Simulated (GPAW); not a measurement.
Entries from a set of simulations; values are calculated unless marked as measured.

```xyz
16
Lattice="0.000 0.000 -6.434 -3.267 -5.659 0.000 -6.534 0.000 0.000" Properties=species:S:1:pos:R:3 pbc="T T T" subject="Near-edge structure at the Ti K edge of Ti on a S site (antisite) in TiS" method="X-ray absorption from dipole matrix elements to empty bands, plane-wave PAW LDA (and 2 further levels or steps)" program="GPAW 26.7.0" settings_of_one_run="absorber element Ti, edge K, core hole XCH, cutoff 400 eV, 2×3×3 k-mesh, smearing width 0.1 eV, charge keyword -1 e, hole distance 6.434 Å, k mesh spectrum 3×3×3, empty bands 158, core width tabulated 0.94 eV" cost="6 runs, 27 min in all on 4 MPI ranks of Arm Neoverse V1, shared host (the runs of this entry)" notes="The first peak sits at the Fermi energy, where the partly filled level is cut, so its height is uncertain. The holes are only 6.4 Å apart, so the shape is probably not converged with cell size; no larger cell was run here. The mesh is coarse (0.37 Å⁻¹ between points), so small maxima may be mesh ripples." absorber_and_edge="Ti K, atom 9 of the ground-state input (counted from 1)" surroundings="4 Ti at 2.45 Å and 2 S at 2.59 Å (6-fold; the defect atom itself)" highest_intensity_below_24_ev="5.2 eV above the zero, height 1.28" photon_energy_of_the_zero_with_the_added_terms="4946.4 eV (raw 4969.1 eV; LDA puts this hole about 13 eV below PBE, itself good to a few eV)"
Ti   -8.121   -4.588   -0.099
Ti   -4.908   -4.706   -6.427
Ti   -8.119   -4.588   -3.124
Ti   -6.629   -1.977   -0.097
Ti   -4.911   -4.706   -3.227
Ti   -3.368   -1.830   -6.417
Ti   -6.628   -1.977   -3.124
Ti   -3.367   -1.830   -3.237
Ti   -5.837   -0.394   -4.827
S    -6.550   -5.604   -4.829
S    -3.287   -5.642   -1.612
S    -1.704   -2.792   -4.828
S    -6.524   -5.617   -1.608
S    -4.966   -2.837   -4.828
S    -1.806   -2.730   -1.611
S    -4.939   -2.852   -1.610
```

[Logs are printed without paths, hosts, clocks, repeated set-up lines and the standing remarks that a program may print on its own settings, such as how far it seeks lower states.]

[Hosts, paths, dates, database ids (printed as entryN), source tags and the programs' standing remarks are cut or masked in the printed files.]

[Lists of maxima count a maximum above −3 eV only where it reaches 4 % of the highest in the window and stands out from its surroundings by 2 % of it (1.5 % where it reaches 55 %); shoulders and weaker maxima are passed over, and of the rest the first, up to two pre-edge ones and the few strongest are named.]
